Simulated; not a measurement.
**SiC (Moissanite): convergence and level of theory in optics**

How far do the settings move the optical read-outs of SiC (Moissanite)?

Method: DFT, PBE, plane-wave PAW, default files, scalar-relativistic, independent-particle optical response without local fields.

Report form: the programs' logs are mostly left out.

In doubt: masses and optical values from hybrid runs of this build are listed as unsure, which bears on optical spectra.

## 1. The starting structure

Symmetry: P6_3mc, No. 186, hexagonal system. The conventional cell has a = 3.076 Å, b = 3.076 Å, c = 5.048 Å, α = 90.00°, β = 90.00°, γ = 120.00°. Si has 4 C at 1.87 to 1.94 Å nearest. Nearest to C lie 4 Si at 1.87 to 1.94 Å. Farther neighbours are not listed.

Coordinates:

```cif
data_structure
_symmetry_space_group_name_H-M 'P 1'
_symmetry_Int_Tables_number 1
_cell_length_a 3.0760
_cell_length_b 3.0760
_cell_length_c 5.0480
_cell_angle_alpha 90.000
_cell_angle_beta 90.000
_cell_angle_gamma 120.000
_cell_volume 41.36
loop_
_atom_site_label
_atom_site_type_symbol
_atom_site_fract_x
_atom_site_fract_y
_atom_site_fract_z
_atom_site_occupancy
Si1 Si 0.66667 0.33333 0.50000 1
Si2 Si 0.33333 0.66667 0.00000 1
C3 C 0.66667 0.33333 0.88500 1
C4 C 0.33333 0.66667 0.38500 1
```

## 2. Spectrum

The spectrum is a sum over vertical transitions between filled and empty bands at the fixed density, so many empty bands are needed.

The input, input.yaml:

```yaml
crystal:
  lattice:
    - [3.076, 0.0, 0.0]
    - [-1.538, 2.663894142, 0.0]
    - [0.0, 0.0, 5.048]
  atoms:
    - { symbol: Si, position: [0.6666666667, 0.3333333333, 0.5] }
    - { symbol: Si, position: [0.3333333333, 0.6666666667, 0.0] }
    - { symbol: C, position: [0.6666666667, 0.3333333333, 0.885] }
    - { symbol: C, position: [0.3333333333, 0.6666666667, 0.385] }
kpoints:
  mp_grid: { grid: [8, 8, 5] }
scf:
  occupations: { method: fixed }
hamiltonian:
  xc: pbe
  pseudopotentials: { kind: paw }
output:
  optics:
    e_range: [0, 20]
    de: 0.05
    sigma: 0.1
    nscf_kmesh: { grid: [12, 12, 6] }
    bands: { spectra_wanted_up_to: 20 }
```

Started as:

```bash
$ dft run input.yaml --threads 4 --pin off --max-ram 8192MiB --backend cpu --events-out ev --progress --plain --runs-dir out
```

Wall time 21 s (4 threads of Arm Neoverse V1, shared host); peak memory 0.68 GiB.

This step gave:

- electronic dielectric constant ε∞, mean over x, y and z (by symmetry where fewer were run): 7.293
- absorption onset, first axis (α over 10⁴ cm⁻¹, or the direct gap if that lies higher): 4.678 eV
- main peak of Im epsilon, first axis: 6.505 eV
- least direct gap on the mesh: 4.079 eV
- bands summed: 31
- spectra valid up to: 27.46 eV
- program's estimate of the k-sum error in Im epsilon: 0.05 %
- electrons in the f-sum: 13.55

The Im ε has structure finer than the step of the table below, so its rows give means over 0.5 eV, whole bins alone (the curve runs from 0 to 20 eV). Peaks (eV: height): E ∥ x or y 6.50: 21.8; E ∥ z 6.50: 22.0, 7.35: 19.3.

Table of Im ε by photon energy; means over each step:

| photon energy (eV) | E ∥ x or y | E ∥ z |
| --- | --- | --- |
| 4.0 | 5.5e-5 | 2.4e-5 |
| 4.5 | 0.0562 | 0.272 |
| 5.0 | 1.51 | 7.48 |
| 5.5 | 4.39 | 11.1 |
| 6.0 | 14.4 | 16.2 |
| 6.5 | 21.4 | 20.1 |
| 7.0 | 18.0 | 14.4 |
| 7.5 | 12.4 | 17.1 |
| 8.0 | 12.9 | 11.8 |
| 8.5 | 11.8 | 9.54 |
| 9.0 | 10.0 | 8.94 |
| 9.5 | 7.89 | 6.17 |
| 10.0 | 6.04 | 5.04 |
| 10.5 | 4.73 | 4.34 |
| 11.0 | 3.84 | 3.66 |
| 11.5 | 3.38 | 3.16 |
| 12.0 | 2.90 | 2.72 |
| 12.5 | 2.42 | 2.34 |
| 13.0 | 2.05 | 1.94 |
| 13.5 | 1.72 | 1.62 |
| 14.0 | 1.42 | 1.32 |
| 14.5 | 1.22 | 1.10 |
| 15.0 | 1.06 | 0.914 |
| 15.5 | 0.904 | 0.796 |
| 16.0 | 0.776 | 0.694 |
| 16.5 | 0.655 | 0.626 |
| 17.0 | 0.560 | 0.580 |
| 17.5 | 0.488 | 0.518 |
| 18.0 | 0.425 | 0.445 |
| 18.5 | 0.385 | 0.379 |
| 19.0 | 0.336 | 0.336 |
| 19.5 | 0.268 | 0.326 |

## 3. Base functional on a coarse mesh, 8×8×5

A hybrid is affordable only on a coarse mesh and without interpolation, so the base functional is run as a yardstick in that way too.

input.yaml, the sections that differ from step 2:

```yaml
kpoints:
  mp_grid: { grid: [6, 6, 3] }
scf:
  occupations: { method: fixed }
  n_extra_bands: 16
output:
  optics:
    e_range: [0, 15]
    de: 0.05
    sigma: 0.2
    nscf_kmesh: { grid: [8, 8, 5] }
    kdotp_interpolation: "off"
    bands: scf
# crystal, hamiltonian: as in step 2
```

Elapsed: 1.6 s, on 4 threads; peak memory 0.29 GiB; 5.1 s of CPU time.

Numbers from this step:

* electronic dielectric constant ε∞, mean over x, y and z (by symmetry where fewer were run): 7.321
* least direct gap on the mesh: 4.076 eV
* bands summed: 24
* spectra valid up to: 18.43 eV
* electrons in the f-sum: 13.01

The sum runs over mesh points 0.29 Å⁻¹ apart with no interpolation, so peaks are partly noise of the mesh and static values carry its error.

The runs together, line E ∥ x or y. Im ε, E ∥ x or y against photon energy; read off at these points:

```csv
photon energy (eV),base run,"base functional on a coarse mesh, 8×8×5"
4.0,0,0
5.0,1.45,1.40
6.0,14.8,17.3
6.2,19.5,29.1
6.5,21.8,22.3
7.0,19.2,15.2
8.0,13.3,14.7
9.0,9.97,11.7
10.0,6.00,10.1
11.0,3.83,2.79
12.0,2.90,1.90
13.0,2.04,2.46
14.0,1.42,1.68
15.0,1.07,1.12
16.0,0.776,-
17.0,0.560,-
18.0,0.424,-
19.0,0.338,-
20.0,0.232,-
```

ε∞ goes from 7.29 to 7.32 and the least direct gap stays at 4.08 eV, in 7.9 % of the base run's time. The lines are 0.2 eV wide here and 0.1 eV there, which moves peaks by itself. This run lacks the estimate for the higher bands; the summed bands alone gave 7.27 in the other.

## 4. Hybrid HSE06

With a share of exact exchange the empty bands move up; the electron-hole attraction is still left out at this level.

This step: DFT, HSE06, plane-wave PAW, default files, scalar-relativistic, independent-particle optical response without local fields.

Changes to input.yaml since step 3:

```diff
@@ -16,3 +16,3 @@
 hamiltonian:
-  xc: pbe
+  xc: hse06
   pseudopotentials: { kind: paw }
@@ -23,4 +23,3 @@
     sigma: 0.2
-    nscf_kmesh: { grid: [8, 8, 5] }
-    kdotp_interpolation: "off"
+    nscf_kmesh: { grid: [9, 9, 5] }
     bands: scf
```

It took 6.6 min on 4 threads; peak memory 0.79 GiB; 25 min of CPU time.

Numbers from this step:

* electronic dielectric constant ε∞, mean over x, y and z (by symmetry where fewer were run): 6.011
* least direct gap on the mesh: 5.218 eV
* spectra valid up to: 14.61 eV
* electrons in the f-sum: 14.67

The sum runs over mesh points 0.26 Å⁻¹ apart with no interpolation, so peaks are partly noise of the mesh and static values carry its error.

The runs together, line E ∥ x or y. Table of Im ε, E ∥ x or y by photon energy; read off at these points:

```
photon energy (eV)  yardstick  hybrid HSE06
              4.00          0             0
              4.50      0.110             0
              5.00       1.40             0
              5.50       4.45        0.0220
              6.00       17.3         0.326
              6.25       30.2          1.73
              6.50       22.3          3.82
              7.00       15.2          8.41
              7.50       10.3          21.9
              8.00       14.7          13.2
              8.50       10.1          8.45
              9.00       11.7          12.3
              9.50       9.73          13.0
              9.60       11.0          13.7
              9.85       11.7          9.49
             10.00       10.1          8.79
             10.50       3.15          8.62
             11.00       2.79          11.2
             11.50       3.18          5.13
             12.00       1.90          3.22
             12.50       1.83          2.21
             13.00       2.46          3.16
             13.50       1.56          2.70
             14.00       1.68          2.97
             14.50       1.34          2.54
             15.00       1.12             -
```

Against “base functional on a coarse mesh, 8×8×5”: ε∞ goes from 7.32 to 6.01 and the least direct gap goes from 4.08 to 5.22 eV, at 243 times that run's time.

## 5. Functional r2SCAN

Against step 2, at the same geometry, the functional and the cutoff change.

One rung up from the GGA: a meta-GGA.

This step: DFT, r2SCAN, plane-wave PAW, default files, scalar-relativistic, independent-particle optical response without local fields.

Changes to input.yaml since step 4:

```diff
@@ -11,8 +11,7 @@
 kpoints:
-  mp_grid: { grid: [6, 6, 3] }
+  mp_grid: { grid: [8, 8, 5] }
 scf:
   occupations: { method: fixed }
-  n_extra_bands: 16
 hamiltonian:
-  xc: hse06
+  xc: r2scan
   pseudopotentials: { kind: paw }
@@ -20,6 +19,6 @@
   optics:
-    e_range: [0, 15]
+    e_range: [0, 20]
     de: 0.05
-    sigma: 0.2
-    nscf_kmesh: { grid: [9, 9, 5] }
-    bands: scf
+    sigma: 0.1
+    nscf_kmesh: { grid: [12, 12, 6] }
+    bands: { spectra_wanted_up_to: 20 }
```

Total energies of two functionals don't compare. The cutoff isn't typed and follows the default for these files.

Run time: 28 s. Hardware: 4 threads; peak memory 0.81 GiB.

Numbers from this step:

| Property | Result |
| --- | --- |
| electronic dielectric constant ε∞, mean over x, y and z (by symmetry where fewer were run) | 6.622 |
| absorption onset, first axis (α over 10⁴ cm⁻¹, or the direct gap if that lies higher) | 5.175 eV |
| main peak of Im epsilon, first axis | 7.029 eV |
| least direct gap on the mesh | 4.582 eV |
| bands summed | 31 |
| spectra valid up to | 28.78 eV |
| electrons in the f-sum | 14.30 |

The runs together, line E ∥ x or y. Im ε, E ∥ x or y against photon energy; read off at these points:

```csv
photon energy (eV),base run,functional r2SCAN
4.0,0,0
4.5,0.0113,0
5.0,1.45,0.0102
5.5,4.20,1.34
6.0,14.8,3.70
6.5,21.8,12.5
7.0,19.2,19.9
7.5,12.2,17.7
8.0,13.3,11.0
8.5,11.7,11.9
9.0,9.97,12.2
9.5,7.81,9.95
10.0,6.00,8.35
10.5,4.70,6.42
11.0,3.83,5.04
11.5,3.39,3.99
12.0,2.90,3.43
12.5,2.41,3.12
13.0,2.04,2.52
13.5,1.72,2.24
14.0,1.42,1.86
14.5,1.22,1.56
15.0,1.07,1.33
15.5,0.903,1.16
16.0,0.776,0.972
16.5,0.654,0.864
17.0,0.560,0.736
17.5,0.486,0.636
18.0,0.424,0.538
18.5,0.388,0.473
19.0,0.338,0.414
19.5,0.266,0.371
20.0,0.232,0.338
```

ε∞ goes from 7.29 to 6.62, the least direct gap goes from 4.08 to 4.58 eV, the onset goes from 4.68 to 5.17 eV and the main peak goes from 6.50 to 7.03 eV, at 1.3 times the base run's time.

## 6. Functional LDA

Another local or semilocal functional on the same cell shows how much of the result is the choice of functional.

This step: DFT, LDA, plane-wave PAW, default files, scalar-relativistic, independent-particle optical response without local fields.

Changes to input.yaml since step 5:

```diff
@@ -15,3 +15,3 @@
 hamiltonian:
-  xc: r2scan
+  xc: lda
   pseudopotentials: { kind: paw }
```

Run time: 21 s. Hardware: 4 threads; peak memory 0.69 GiB.

This step gave:

```
electronic dielectric constant ε∞, mean over x, y and z (by symmetry where fewer were run) : 7.409
absorption onset, first axis (α over 10⁴ cm⁻¹, or the direct gap if that lies higher)      : 4.605 eV
main peak of Im epsilon, first axis                                                        : 6.445 eV
least direct gap on the mesh                                                               : 3.984 eV
spectra valid up to                                                                        : 27.46 eV
electrons in the f-sum                                                                     : 13.48
```

The runs together, line E ∥ x or y. The Im ε, E ∥ x or y by photon energy; read off at these points:

```
photon energy (eV)  base run  functional LDA
               4.0         0          2.3e-5
               4.5    0.0113          0.0306
               5.0      1.45            1.72
               5.5      4.20            4.79
               6.0      14.8            16.4
               6.5      21.8            22.1
               7.0      19.2            17.6
               7.5      12.2            12.5
               8.0      13.3            13.5
               8.5      11.7            11.1
               9.0      9.97            9.89
               9.5      7.81            7.44
              10.0      6.00            5.75
              10.5      4.70            4.49
              11.0      3.83            3.73
              11.5      3.39            3.26
              12.0      2.90            2.81
              12.5      2.41            2.37
              13.0      2.04            1.98
              13.5      1.72            1.66
              14.0      1.42            1.38
              14.5      1.22            1.18
              15.0      1.07            1.03
              15.5     0.903           0.883
              16.0     0.776           0.762
              16.5     0.654           0.632
              17.0     0.560           0.553
              17.5     0.486           0.480
              18.0     0.424           0.409
              18.5     0.388           0.386
              19.0     0.338           0.319
              19.5     0.266           0.256
              20.0     0.232           0.227
```

ε∞ goes from 7.29 to 7.41, the least direct gap goes from 4.08 to 3.98 eV, the onset goes from 4.68 to 4.61 eV and the main peak goes from 6.50 to 6.44 eV, at about the same cost.

## 7. Functional PBEsol

The geometry of step 2 again, with the functional changed.

This step: DFT, PBEsol, plane-wave PAW, default files, scalar-relativistic, independent-particle optical response without local fields.

Changes to input.yaml since step 6:

```diff
@@ -15,3 +15,3 @@
 hamiltonian:
-  xc: lda
+  xc: pbesol
   pseudopotentials: { kind: paw }
```

Run time: 21 s. Hardware: 4 threads; peak memory 0.68 GiB; 81 s of CPU time.

This step gave:

* electronic dielectric constant ε∞, mean over x, y and z (by symmetry where fewer were run): 7.464
* absorption onset, first axis (α over 10⁴ cm⁻¹, or the direct gap if that lies higher): 4.581 eV
* main peak of Im epsilon, first axis: 6.422 eV
* least direct gap on the mesh: 3.963 eV
* spectra valid up to: 27.40 eV
* electrons in the f-sum: 13.54

The runs together, line E ∥ x or y. The Im ε, E ∥ x or y by photon energy; read off at these points:

```csv
photon energy (eV),base run,functional PBEsol
4.00,0,3.3e-5
4.50,0.0113,0.0410
5.00,1.45,1.96
5.50,4.20,5.08
6.00,14.8,16.5
6.40,21.6,22.1
6.50,21.8,21.8
7.00,19.2,17.8
7.50,12.2,12.6
8.00,13.3,13.3
8.50,11.7,11.2
9.00,9.97,9.90
9.50,7.81,7.54
10.00,6.00,5.79
10.50,4.70,4.54
11.00,3.83,3.76
11.50,3.39,3.30
12.00,2.90,2.81
12.50,2.41,2.36
13.00,2.04,1.99
13.50,1.72,1.67
14.00,1.42,1.38
14.50,1.22,1.19
15.00,1.07,1.04
15.50,0.903,0.885
16.00,0.776,0.760
16.50,0.654,0.635
17.00,0.560,0.553
17.50,0.486,0.478
18.00,0.424,0.411
18.50,0.388,0.383
19.00,0.338,0.325
19.50,0.266,0.257
20.00,0.232,0.227
```

ε∞ goes from 7.29 to 7.46, the least direct gap goes from 4.08 to 3.96 eV, the onset goes from 4.68 to 4.58 eV and the main peak goes from 6.50 to 6.42 eV, at about the same cost.

## 8. The ladder

Times are for 4 threads of Arm Neoverse V1, shared host. The series side by side:

| no. | run | electronic dielectric constant ε∞, mean over x, y and z (by symmetry where fewer were run) | least direct gap on the mesh (eV) | time | memory (GiB) |
| --- | --- | --- | --- | --- | --- |
| 1 | spectrum | 7.293 | 4.079 | 21 s | 0.68 |
| 2 | base functional on a coarse mesh, 8×8×5 (k not converged) | 7.321 | 4.076 | 1.6 s | 0.29 |
| 3 | hybrid HSE06 (k not converged) | 6.011 | 5.218 | 6.6 min | 0.79 |
| 4 | functional r2SCAN | 6.622 | 4.582 | 28 s | 0.81 |
| 5 | functional LDA | 7.409 | 3.984 | 21 s | 0.69 |
| 6 | functional PBEsol | 7.464 | 3.963 | 21 s | 0.68 |

## 9. What came out

```
electronic dielectric constant ε∞, mean over x, y and z (by symmetry where fewer were run) (independent particles) : 7.29
absorption onset, first axis (α over 10⁴ cm⁻¹, or the direct gap if that lies higher)                              : 4.68 eV
main peak of Im epsilon, first axis                                                                                : 6.50 eV
```

ε∞ moves most in “hybrid HSE06, against base functional on a coarse mesh, 8×8×5” (-18 %), “functional r2SCAN” (-9 %) and “functional PBEsol” (+2 %). The absorption coefficient passes 10⁴ cm⁻¹ only at 4.68 eV, 0.60 eV above the least direct gap: the lowest transitions are weak or forbidden for this polarisation, or few states take part. Across the runs of step 8 the electronic dielectric constant ε∞, mean over x, y and z (by symmetry where fewer were run) runs from 6.01 (hybrid HSE06 (k not converged)) to 7.46 (functional PBEsol), while the wall time spans a factor of 243. Excitons and phonon-assisted transitions are missing, and so are local fields; PBE gaps are as a rule too small, which pulls the onset down and ε∞ up. In the base run ε includes the program's bounded estimate of what the bands above those summed add.

[Logs are printed without paths, hosts, clocks, repeated set-up lines and the standing remarks that a program may print on its own settings, such as how far it seeks lower states.]

[Hosts, paths, dates, database ids (printed as entryN), source tags and the programs' standing remarks are cut or masked in the printed files.]
